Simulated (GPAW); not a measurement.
# A GW run on Ga2S3 (Cc) in GPAW, with inputs changed

A base run on Ga2S3 (Cc), then changed inputs.

Calculated with GPAW 26.7.0; LDA and many-body steps on it, plane waves.

Report form: the programs' logs are mostly left out.

**1. Starting point**

Symmetry: Cc, No. 9, monoclinic system. The conventional cell has a = 11.107 Å, b = 6.395 Å, c = 7.021 Å, α = 90.00°, β = 121.17°, γ = 90.00°. Ga has 4 S at 2.19 to 2.33 Å nearest. Ga has 4 S at 2.20 to 2.32 Å nearest. S has 2 Ga at 2.19 to 2.20 Å nearest. S has 3 Ga at 2.31 to 2.32 Å nearest. S has 3 Ga at 2.31 to 2.33 Å nearest. Farther neighbours and most contacts between anions are not listed.

Coordinates:

```xyz
10
Lattice="5.5535 -3.1975 0.0000 5.5535 3.1975 0.0000 -3.6339 0.0000 6.0074" Properties=species:S:1:pos:R:3 pbc="T T T"
Ga    5.5668   -0.6245    0.7516
Ga    3.7498    0.6245    3.7554
Ga    1.8042   -0.4345    0.6944
Ga   -0.0127    0.4345    3.6981
S     1.9229   -2.6469    5.9101
S     3.7399    2.6469    2.9064
S     1.9353   -0.5915    3.0031
S     0.1184    0.5915    6.0068
S     7.4567    0.5372    0.0505
S     5.6397   -0.5372    3.0542
```

The cell and positions come from the Crystallography Open Database and are kept as given unless a step says otherwise.

**2. Base**

This step: GPAW 26.7.0; G0W0 on LDA, plane waves, PAW.

Now the one-shot GW correction: screening in the RPA, then the self-energy of the levels asked for.

Contents of run.py:

```python
import json
import numpy as np
from gpaw.mpi import world
from gpaw.response.g0w0 import G0W0

gw = G0W0('full.gpw',
    filename='gw',
    kpts=[0],
    bands=(22, 26),
    ecut=39,
    nbands=117,
    integrate_gamma='WS',
    ppa=True)
gw.calculate()
res = {mode: {k: v for k, v in r.items() if k != 'sigma_eskwn'}
       for mode, r in gw.all_results.items()}

if world.rank == 0:
    with open('result.json', 'w') as f:
        json.dump(res, f, default=lambda x: x.tolist())
```

On the command line:

```bash
> mpirun -n 8 gpaw python run.py
```

It took 6.2 min on 8 MPI ranks of Arm Neoverse V2, shared host; peak memory 2.9 GiB.

This step gave:

```
G0W0 gap on the points computed              : 3.150 eV
least direct G0W0 gap on the computed points : 3.150 eV
Z at the valence top                         : 0.7839
Z at the conduction bottom                   : 0.8114
starting gap on the mesh                     : 1.695 eV
k of the valence top                         : 0, 0, 0
k of the conduction bottom                   : 0, 0, 0
```

The gap on the mesh goes from 1.69 eV to 3.15 eV, a correction of +1.46 eV.

**3. Treatment of q = 0**

run.py, as its differences from that of step 2:

```diff
@@ -9,5 +9,5 @@
     bands=(22, 26),
-    ecut=39,
-    nbands=117,
-    integrate_gamma='WS',
+    ecut=52,
+    nbands=181,
+    integrate_gamma='reciprocal',
     ppa=True)
```

On the command line:

```bash
> mpirun -n 8 gpaw python run.py
```

Wall time 2.3 min (8 MPI ranks); peak memory 3.3 GiB.

Numbers from this step:

| Item | Value |
| --- | --- |
| G0W0 gap on the points computed | 3.329 eV |
| least direct G0W0 gap on the computed points | 3.329 eV |
| Z at the valence top | 0.7827 |
| Z at the conduction bottom | 0.8097 |
| starting gap on the mesh | 1.695 eV |
| k of the valence top | 0, 0, 0 |
| k of the conduction bottom | 0, 0, 0 |

Against G0W0 in GPAW (4×4×2 mesh, 117 bands, screening to 39 eV, Godby-Needs plasmon pole), the gap moves by +0.178 eV.

**4. Point outside the list**

run.py, as its differences from that of step 3:

```diff
@@ -7,3 +7,3 @@
     filename='gw',
-    kpts=[0],
+    kpts=[25],
     bands=(22, 26),
@@ -11,3 +11,3 @@
     nbands=181,
-    integrate_gamma='reciprocal',
+    integrate_gamma='WS',
     ppa=True)
```

On the command line:

```bash
> mpirun -n 8 gpaw python run.py
```

Wall time 12 s (8 MPI ranks); peak memory 1.5 GiB.

The run stopped with an error after 12 s.

The program's words: IndexError: index 25 is out of bounds for axis 0 with size 20

The fault put into this input: point outside the list.

**5. The runs together**

Times are wall times on 8 MPI ranks of Arm Neoverse V2, shared host, good to a factor of about two.

```
               run   mesh  bands  screening cutoff (eV)  DFT gap (eV)  gap on the mesh (eV)  direct (eV)     time
              base  4×4×2    117                     39         1.695                 3.150        3.150  6.2 min
treatment of q = 0  4×4×2    181                     52         1.695                 3.329        3.329  2.3 min
```

**6. What came out**

* base: 3.150 eV
* treatment of q = 0: 3.329 eV
* known limits: not at the basis limit; no spin-orbit coupling; coarse k mesh

Treatment of q = 0: +0.178 eV against base (keys changed: ecut_chi, nbands and integrate_gamma; the shift is their joint effect). Bands and cutoff are finite, so the gap is not at the basis limit. The miss can reach some tenths of an eV and take either sign; the mesh is an error of its own. These stock PAW sets were not made for GW; the filled d or f shell of Ga lies in the frozen core, which bears on start and correction. In the G0W0 runs levels were corrected at 1 k point alone, so a gap called «on the mesh» is the least over those, and an edge elsewhere would be missed. The 4×4×2 mesh is coarse for this cell, which bears on the long-range parts of exchange and screening. The many-body steps are scalar-relativistic: spin-orbit coupling is not in them.

[Paths, hosts, dates, memory and timing lines, banners, echoed tables and standing remarks are left out of the program output.]

[Logs are printed without paths, hosts, clocks, repeated set-up lines and the standing remarks that a program may print on its own settings, such as how far it seeks lower states.]

[Runs of the session that timed out or met a known fault of the program may be left out.]

[Hosts, paths, dates, database ids (printed as entryN), source tags and the programs' standing remarks are cut or masked in the printed files.]
